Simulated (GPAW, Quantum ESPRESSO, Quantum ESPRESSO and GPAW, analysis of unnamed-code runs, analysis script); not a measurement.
# Ge_N in AlN (P6_3mc): one cell, two programs (Quantum ESPRESSO and GPAW)

How far apart do two plane-wave programs put the levels and formation energies of Ge_N in AlN (P6_3mc)? Both take a cell of 72 host atoms with 1 N taken out and 1 Ge put in.

Main program and level: Quantum ESPRESSO and GPAW; two programs on one cell.

### 1. Set-up

The cell holds 72 atoms: 36 Al, 35 N and 1 Ge. Its edges and angles: a = 9.345 Å, b = 9.345 Å, c = 9.978 Å, α = 90.0°, β = 90.0°, γ = 120.0°. It derives from AlN (space group P6_3mc). Nearest the centre at fractional (0.556, 0.444, 0.440): Ge35 at 0.00 Å, Al58 at 1.89 Å, Al26 at 1.89 Å, Al34 at 1.89 Å, Al33 at 1.90 Å, N64 at 3.08 Å, N60 at 3.08 Å, N28 at 3.08 Å.

As a file:

```xyz
72
Lattice="9.3450 0.0000 0.0000 -4.6725 8.0930 0.0000 0.0000 0.0000 9.9778" Properties=species:S:1:pos:R:3 pbc="T T T"
Al    1.5575    0.8992    2.4901
Al    0.0000    1.7984    4.9845
N     1.5575    0.8992    4.3946
N     0.0000    1.7984    1.9002
Al    1.5575    0.8992    7.4790
Al    0.0000    1.7984    9.9734
N     1.5575    0.8992    9.3835
N     0.0000    1.7984    6.8891
Al    0.0000    3.5969    2.4901
Al   -1.5575    4.4961    4.9845
N     0.0000    3.5969    4.3946
N    -1.5575    4.4961    1.9002
Al    0.0000    3.5969    7.4790
Al   -1.5575    4.4961    9.9734
N     0.0000    3.5969    9.3835
N    -1.5575    4.4961    6.8891
Al   -1.5575    6.2945    2.4901
Al   -3.1150    7.1938    4.9845
N    -1.5575    6.2945    4.3946
N    -3.1150    7.1938    1.9002
Al   -1.5575    6.2945    7.4790
Al   -3.1150    7.1938    9.9734
N    -1.5575    6.2945    9.3835
N    -3.1150    7.1938    6.8891
Al    4.6725    0.8992    2.4901
Al    3.1150    1.7984    4.9845
N     4.6725    0.8992    4.3946
N     3.1150    1.7984    1.9002
Al    4.6725    0.8992    7.4790
Al    3.1150    1.7984    9.9734
N     4.6725    0.8992    9.3835
N     3.1150    1.7984    6.8891
Al    3.1150    3.5969    2.4901
Al    1.5575    4.4961    4.9845
Ge    3.1150    3.5969    4.3946
N     1.5575    4.4961    1.9002
Al    3.1150    3.5969    7.4790
Al    1.5575    4.4961    9.9734
N     3.1150    3.5969    9.3835
N     1.5575    4.4961    6.8891
Al    1.5575    6.2945    2.4901
Al    0.0000    7.1938    4.9845
N     1.5575    6.2945    4.3946
N     0.0000    7.1938    1.9002
Al    1.5575    6.2945    7.4790
Al    0.0000    7.1938    9.9734
N     1.5575    6.2945    9.3835
N     0.0000    7.1938    6.8891
Al    7.7875    0.8992    2.4901
Al    6.2300    1.7984    4.9845
N     7.7875    0.8992    4.3946
N     6.2300    1.7984    1.9002
Al    7.7875    0.8992    7.4790
Al    6.2300    1.7984    9.9734
N     7.7875    0.8992    9.3835
N     6.2300    1.7984    6.8891
Al    6.2300    3.5969    2.4901
Al    4.6725    4.4961    4.9845
N     6.2300    3.5969    4.3946
N     4.6725    4.4961    1.9002
Al    6.2300    3.5969    7.4790
Al    4.6725    4.4961    9.9734
N     6.2300    3.5969    9.3835
N     4.6725    4.4961    6.8891
Al    4.6725    6.2945    2.4901
Al    3.1150    7.1938    4.9845
N     4.6725    6.2945    4.3946
N     3.1150    7.1938    1.9002
Al    4.6725    6.2945    7.4790
Al    3.1150    7.1938    9.9734
N     4.6725    6.2945    9.3835
N     3.1150    7.1938    6.8891
```

The host's dielectric constants go in as inputs: (4.51, 4.51, 4.73) along x, y and z for the electrons alone, (8.19, 8.19, 9.69) along x, y and z with the ions, from a response run on this crystal (DFPT, PBEsol, ph.x of Quantum ESPRESSO) at that run's own cell.

The cell's shortest repeat is 9.3 Å.

### 2. Quantum ESPRESSO: the charge states

Each charge needs its own total energy at its own relaxed structure. The first state starts from small random displacements of the atoms near the defect, and the others from the structure of a charge already relaxed. A uniform background keeps charged cells neutral.

Method: Quantum ESPRESSO plane-wave DFT, PBEsol, GBRV 1.5 PBEsol potentials. One state in full; the table below says how the others differ.

The input, pw.in:

```
&CONTROL
  calculation = 'relax'
  prefix = 'pwscf'
  outdir = './tmp'
  pseudo_dir = './pseudo'
  tprnfor = .true.
  disk_io = 'low'
  nstep = 70
  forc_conv_thr = 0.00097
  etot_conv_thr = 0.0001
/
&SYSTEM
  ibrav = 0
  nat = 72
  ntyp = 3
  ecutwfc = 40
  ecutrho = 324
  nbnd = 153
  occupations = 'fixed'
  tot_charge = -1
  nosym = .true.
/
&ELECTRONS
  conv_thr = 7d-08
  electron_maxstep = 100
  mixing_beta = 0.5
/
&IONS
  ion_dynamics = 'bfgs'
/
ATOMIC_SPECIES
Al    26.9815 al_pbesol_v1.uspp.F.UPF
N     14.0070 n_pbesol_v1.2.uspp.F.UPF
Ge    72.6300 ge_pbesol_v1.4.uspp.F.UPF
CELL_PARAMETERS angstrom
   9.3449669907   -0.0000000009    0.0000000000
  -4.6724836458    8.0929788935    0.0000000000
   0.0000000000    0.0000000000    9.9778323650
ATOMIC_POSITIONS crystal
Al     0.2222222234    0.1111111100    0.2495607639
Al     0.1111111100    0.2222222234    0.4995607639
[... 8 atom lines left out ...]
N      0.2283572795    0.4481273784    0.4403079211
[... 14 atom lines left out ...]
Al     0.4419542833    0.2255503354    0.5011998493
N      0.5566860437    0.1159609329    0.4375813155
N      0.4432156382    0.2183258626    0.1942693321
[... 3 atom lines left out ...]
N      0.4418027348    0.2243762903    0.6872883229
Al     0.5596253305    0.4444727636    0.2528292509
Al     0.4411456631    0.5565486078    0.5029998627
Ge     0.5511280355    0.4391269228    0.4423795552
N      0.4410149774    0.5495686884    0.1892711453
Al     0.5581416290    0.4409873205    0.7505194275
[... 20 atom lines left out ...]
Al     0.7777673440    0.5505010301    0.4979032808
[... 5 atom lines left out ...]
N      0.7791790762    0.5512553714    0.6918113988
[... 7 atom lines left out ...]
N      0.7777777767    0.8888888900    0.6904392361
K_POINTS crystal
1
0.25 0.25 0.25 1.0
```

The input, pp_potential.in:

```
&INPUTPP
  prefix = 'pwscf'
  outdir = './tmp'
  filplot = 'potential.dat'
  plot_num = 11
/
&PLOT
  nfile = 1
  filepp(1) = 'potential.dat'
  iflag = 3
  output_format = 6
  fileout = 'potential.cube'
/
```

The run is started by

```
$ OMP_NUM_THREADS=1 mpirun -n 8 pw.x -in pw.in > pw.out
$ OMP_NUM_THREADS=1 mpirun -n 8 pp.x -in pp_potential.in > pp_potential.out
```

Output:

```text
[shortened: banners, details of potentials and solvers, and blank lines are left out]
     one sub-group per band group will be used
     scalapack distributed-memory algorithm (size of sub-group:  2*  2 procs)
     bravais-lattice index     =            0
     lattice parameter (alat)  =      17.6594  a.u.
     unit-cell volume          =    5092.3587 (a.u.)^3
     number of atoms/cell      =           72
     number of atomic types    =            3
     number of electrons       =       298.00
     number of Kohn-Sham states=          153
     kinetic-energy cutoff     =      40.0000  Ry
     charge density cutoff     =     324.0000  Ry
     scf convergence threshold =      7.0E-08
     mixing beta               =       0.5000
     number of iterations used =            8  plain     mixing
     energy convergence thresh.=      1.0E-04
     force convergence thresh. =      9.7E-04
     Exchange-correlation= SLA  PW   PSX  PSC
                           (   1   4  10   8   0   0   0)
[...]
total energy              =   -1162.85315158 Ry
     estimated scf accuracy    <          1.8E-09 Ry
     iteration #  7     ecut=    40.00 Ry     beta= 0.50
[...]
k = 0.2500 0.4330 0.2341 ( 21770 PWs)   bands (ev):
   -12.7484 -12.7434 -12.7409 -12.6945 -12.6927  -7.8126  -7.5171  -7.4267
[...]
highest occupied, lowest unoccupied level (ev):     9.0950   12.0745
!    total energy              =   -1162.85315158 Ry
     estimated scf accuracy    <          1.5E-10 Ry
[...]
convergence has been achieved in   7 iterations
     Forces acting on atoms (cartesian axes, Ry/au):
     atom    1 type  1   force =     0.00002736    0.00000345    0.00012104
[...]
Total force =     0.003102     Total SCF correction =     0.000034
[...]
bfgs converged in  16 scf cycles and  15 bfgs steps
[...]
End of BFGS Geometry Optimization
     Final energy             =   -1162.8531515756 Ry
[...]
ATOMIC_POSITIONS (crystal)
Al               0.2257406730        0.1125561311        0.2501946386
[...]
JOB DONE.
```

Wall time 7.6 min (8 MPI ranks of Arm Neoverse V1, shared host); peak memory 2.5 GiB.

The runs, on 8 MPI ranks of Arm Neoverse V1, shared host:

| charge | moment held (μB) | k-points | occupations | outcome | force calls | largest force component (eV/Å) | time |
| --- | --- | --- | --- | --- | --- | --- | --- |
| −1 | no spin | one point at (¼, ¼, ¼) | fixed | converged | 16 | 0.024 | 7.6 min |
| 0 | 1 | one point at (¼, ¼, ¼) | fixed | converged | 14 | 0.023 | 14 min |

### 3. GPAW: the charge states

Each charge needs its own total energy at its own relaxed structure. GPAW starts from the structures that Quantum ESPRESSO relaxed in the same cell. A uniform background keeps charged cells neutral.

Method: GPAW plane-wave PAW DFT, PBEsol. One state in full; the table below says how the others differ.

The input, run.py:

```python
import numpy as np
from ase.io import read, write
from ase.parallel import parprint, world
from gpaw import GPAW, PW
from gpaw import setup_paths
from ase.optimize import BFGS

setup_paths.insert(0, '.')
atoms = read('POSCAR')
calc = GPAW(mode=PW(550),
            xc='PBEsol',
            kpts=[[0.25, 0.25, 0.25]],
            charge=-1,
            occupations={'name': 'fermi-dirac', 'width': 0.001},
            nbands=152,
            convergence={'density': 1e-05, 'forces': 0.001},
            maxiter=150,
            symmetry='off',
            txt='gpaw.txt')
atoms.calc = calc
opt = BFGS(atoms, trajectory='relax.traj', logfile='-')
done = opt.run(fmax=0.025, steps=80)
parprint('Converged:', done)
energy = atoms.get_potential_energy()
forces = atoms.get_forces()
parprint(f'Energy: {energy:.6f} eV, largest force {np.linalg.norm(forces, axis=1).max():.4f} eV/A')
calc.write('gs.gpw')
write('final.xyz', atoms)
for s in range(calc.get_number_of_spins()):
    parprint('Levels (eV), spin', s, calc.get_eigenvalues(kpt=0, spin=s)[-16:].round(3))
field = calc.get_electrostatic_potential()
if world.rank == 0:
    np.save('potential.npy', field)
field = calc.get_pseudo_density()
if world.rank == 0:
    np.save('density.npy', field)
```

The input, POSCAR:

```
Al N  Al N  Al N  Al N  Al N  Al N  Al N  Al N  Al Ge N  Al N  Al N  Al N  Al N  Al N  Al N  Al N  Al N  Al N 
 1.0000000000000000
     9.3449669903622752   -0.0000000007526565    0.0000000000000000
    -4.6724836453524281    8.0929788937138198    0.0000000000000000
    -0.0000000000000000   -0.0000000000000000    9.9778323648025804
 Al  N   Al  N   Al  N   Al  N   Al  N   Al  N   Al  N   Al  N   Al  Ge  N   Al  N   Al  N   Al  N   Al  N   Al  N   Al  N   Al  N   Al  N   Al  N  
   2   2   2   2   2   2   2   2   2   2   2   2   2   2   2   2   2   1   1   2   2   2   2   2   2   2   2   2   2   2   2   2   2   2   2   2   2
Direct
  0.2257406729938760  0.1125561311149048  0.2501946386023267
  0.1138721035612512  0.2235926523181195  0.4989142925352703
  0.2149965528544165  0.1031116927901309  0.4405807749188942
[... 7 atom lines left out ...]
  0.2147574006277818  0.4459346656451649  0.4406140857961955
[... 14 atom lines left out ...]
  0.4287728342236509  0.1909234685834278  0.5124183859365895
  0.5539358641572180  0.1027965786486128  0.4405581479815514
[... 5 atom lines left out ...]
  0.5558002478395158  0.4441633512373183  0.2125591703377481
  0.4286065833787909  0.5713747362570113  0.5124730166568459
  0.5552531921691435  0.4446833816000997  0.4364170414785269
[... 1 atom line left out ...]
  0.5556027490410878  0.4443656771197461  0.7327242467642882
[... 5 atom lines left out ...]
  0.5541281602078272  0.7852466324504175  0.4405532284583380
[... 14 atom lines left out ...]
  0.8090062991297875  0.5711273398031772  0.5123214282336873
  0.8971316924633621  0.4459685008194836  0.4404953870780962
[... 7 atom lines left out ...]
  0.8968564389250185  0.7849421247134865  0.4405121562815639
[... 4 atom lines left out ...]
  0.7779026313859680  0.8886552707273919  0.6903516795630366
```

The run is started by

```
$ gpaw-setup -f PBEsol Al Ge N
$ OMP_NUM_THREADS=1 mpirun -n 8 gpaw python run.py > stdout
```

Output:

```text
[shortened: banners, details of potentials and solvers, and blank lines are left out]
Input parameters:
  mode=PW(ecut=550.0),
  charge=-1,
  convergence={'density': 1e-05, 'forces': 0.001},
  kpts=KPoints(kpts=array([[0.25, 0.25, 0.25]])),
  maxiter=150,
  nbands=152,
  occupations=Occupations(name='fermi-dirac', width=0.001),
  symmetry=Symmetry(point_group=False, time_reversal=False),
  xc=XC(name='PBEsol')
              AAl     AAle    AAl
Atoms  # Å, Bohr magnetons
|    | symbol |         x |        y |         z |    initial magnetic moments |
|  0 |     Al |  1.583622 | 0.910914 |  2.496400 | ( 0.0000,  0.0000,  0.0000) |
[...]
Unit cell  # Å
| periodic |         x |         y |        z |  lengths |     angles |
|      yes |  9.344967 | -0.000000 | 0.000000 | 9.344967 |  90.000000 |
|      yes | -4.672484 |  8.092979 | 0.000000 | 9.344967 |  90.000000 |
[...]
Free energy:    -531.528421
  Extrapolated:   -531.528421
[...]
Fermi level: 8.514
[...]
| band index |      eig [eV] | occ [0-2] |
[...]
Gap: 2.922 eV
[...]
Forces  # eV/Ang
|        x |        y |        z |
[...]
SCF iterations
|iter     | |      energy | eigst |  dens |force |
[...]
Converged in 7 steps
[...]
Energy contributions relative to reference atoms: (reference = -345959.311246)
Energy contributions:
  Kinetic:         683.299723
  Coulomb:        -553.470698
  Zero:             -1.811275
  External:          0.000000
  Xc:             -659.546425
  Entropy:          -0.000000
[...]
Free energy:    -531.528675
  Extrapolated:   -531.528675
[...]
Fermi level: 8.514
[...]
| band index |      eig [eV] | occ [0-2] |
|          0 |        -8.839 |     2.000 |
[...]
Gap: 2.925 eV
[...]
Forces  # eV/Ang
|        x |        y |        z |
|  0.00262 |  0.00508 |  0.00358 |  # Al   0
[key lines of the parts left out:]
dipole moment: (0.690888, -5.829194, -27.656036)  # |e|*Ang
```

The runs, on 8 MPI ranks of Arm Neoverse V1, shared host:

| charge | moment held (μB) | k-points | occupations | outcome | force calls | largest force component (eV/Å) |
| --- | --- | --- | --- | --- | --- | --- |
| −1 | no spin | one point at (¼, ¼, ¼) | 0.001 eV wide | converged | 8 | 0.020 |
| 0 | 1 | one point at (¼, ¼, ¼) | 0.001 eV wide | converged | 9 | 0.019 |

### 4. Corrections

A charged cell interacts with its periodic copies and the background. The energy of a point charge, screened by the host's static dielectric constant, removes the leading part. The potential at far atoms (Gaussian weight of 0.7 Å), less the host's and less the model's, gives a shift, which enters times the charge. Each program has its own host run, band edges and elemental references.

Quantum ESPRESSO, by state, in eV:

| charge | moment (μB) | energy over the host, electrons at the valence top | point-charge term | shift at far sites | its spread | correction |
| --- | --- | --- | --- | --- | --- | --- |
| −1 | 0 | -2616.56 | 0.261 | 0.143 | 0.101 | 0.118 |
| 0 | 1 | -2618.68 | 0.000 | 0.108 | 0.093 | 0.000 |

GPAW, by state, in eV:

| charge | moment (μB) | energy over the host, electrons at the valence top | point-charge term | shift at far sites | its spread | correction |
| --- | --- | --- | --- | --- | --- | --- |
| −1 | 0 | 14.147 | 0.261 | 0.072 | 0.108 | 0.189 |
| 0 | 1 | 12.061 | 0.000 | 0.037 | 0.098 | 0.000 |

### 5. Side by side

Gap and levels in eV, each from its own valence top; in brackets without the correction:

| program | gap | (0/−1) |
| --- | --- | --- |
| Quantum ESPRESSO | 4.075 | 2.233 (2.115) |
| GPAW | 4.046 | 2.275 (2.086) |

Formation energies in eV, Fermi level at the valence top, the exchanged atoms taken from or given to their elements:

| charge | Quantum ESPRESSO | GPAW | difference |
| --- | --- | --- | --- |
| 0 | 8.623 | 8.627 | 0.004 |
| −1 | 10.856 | 10.902 | 0.046 |

### 6. Outcome

```
difference in the gap                    : 0.029 eV
largest difference in a level            : 0.042 eV
largest difference in a formation energy : 0.046 eV
```

The corrected levels differ by at most 0.042 eV, the gaps by 0.029 eV and the formation energies by 0.046 eV. Quantum ESPRESSO gives (0/−1) at 2.23 eV above the valence top, in a gap of 4.08 eV (charges −1 to 0 were run). GPAW gives (0/−1) at 2.27 eV above the valence top, in a gap of 4.05 eV (charges −1 to 0 were run). From the first structures the second relaxations gained at most 0.004 eV. The remarks that follow take the numbers of Quantum ESPRESSO. At this k-point the host supercell misses the unit cell's energy on a dense mesh by 0.016 eV an atom, so the levels may move on a mesh. At charge 0, the highest that was run, a filled one-electron level stands about 1.6 eV above the valence top, so further levels may lie in the gap at charges that weren't run. The potential shift scatters over the far sites; times the charge that is up to 0.10 eV, a measure of how far the corrections hold. The foreign element is taken from its own standard phase; compounds that it forms with the host's elements would lower its chemical potential, for oxides and fluorides by several eV, and raise these energies as much. The elemental reference is the N2 molecule, taken at 0 K, with no correction of the binding and no zero-point energy. Core time for the states listed: 2.9 h with Quantum ESPRESSO, the first from displaced ideal sites and the others chained to it, on shared hosts. Agreement tests the programs, not the model: both share the functional, the cell, the sampling and the correction. Limits: one k-point off the zone centre stands for the whole zone; PBEsol makes the gap too small and tends to spread out bound carriers.

[Logs are printed without paths, hosts, clocks, repeated set-up lines and the standing remarks that a program may print on its own settings, such as how far it seeks lower states.]

[Hosts, paths, dates, database ids (printed as entryN), source tags and the programs' standing remarks are cut or masked in the printed files.]

[Where a table of states has a column of steps, it counts the stored structures, which are thinned; the runs took as many ionic steps or more.]

[For some hosts the program warned that the k-mesh of the response run may be too coarse for force constants and the static dielectric constant; such warnings are not shown here.]

[This study's Quantum ESPRESSO runs used version 7.5.]
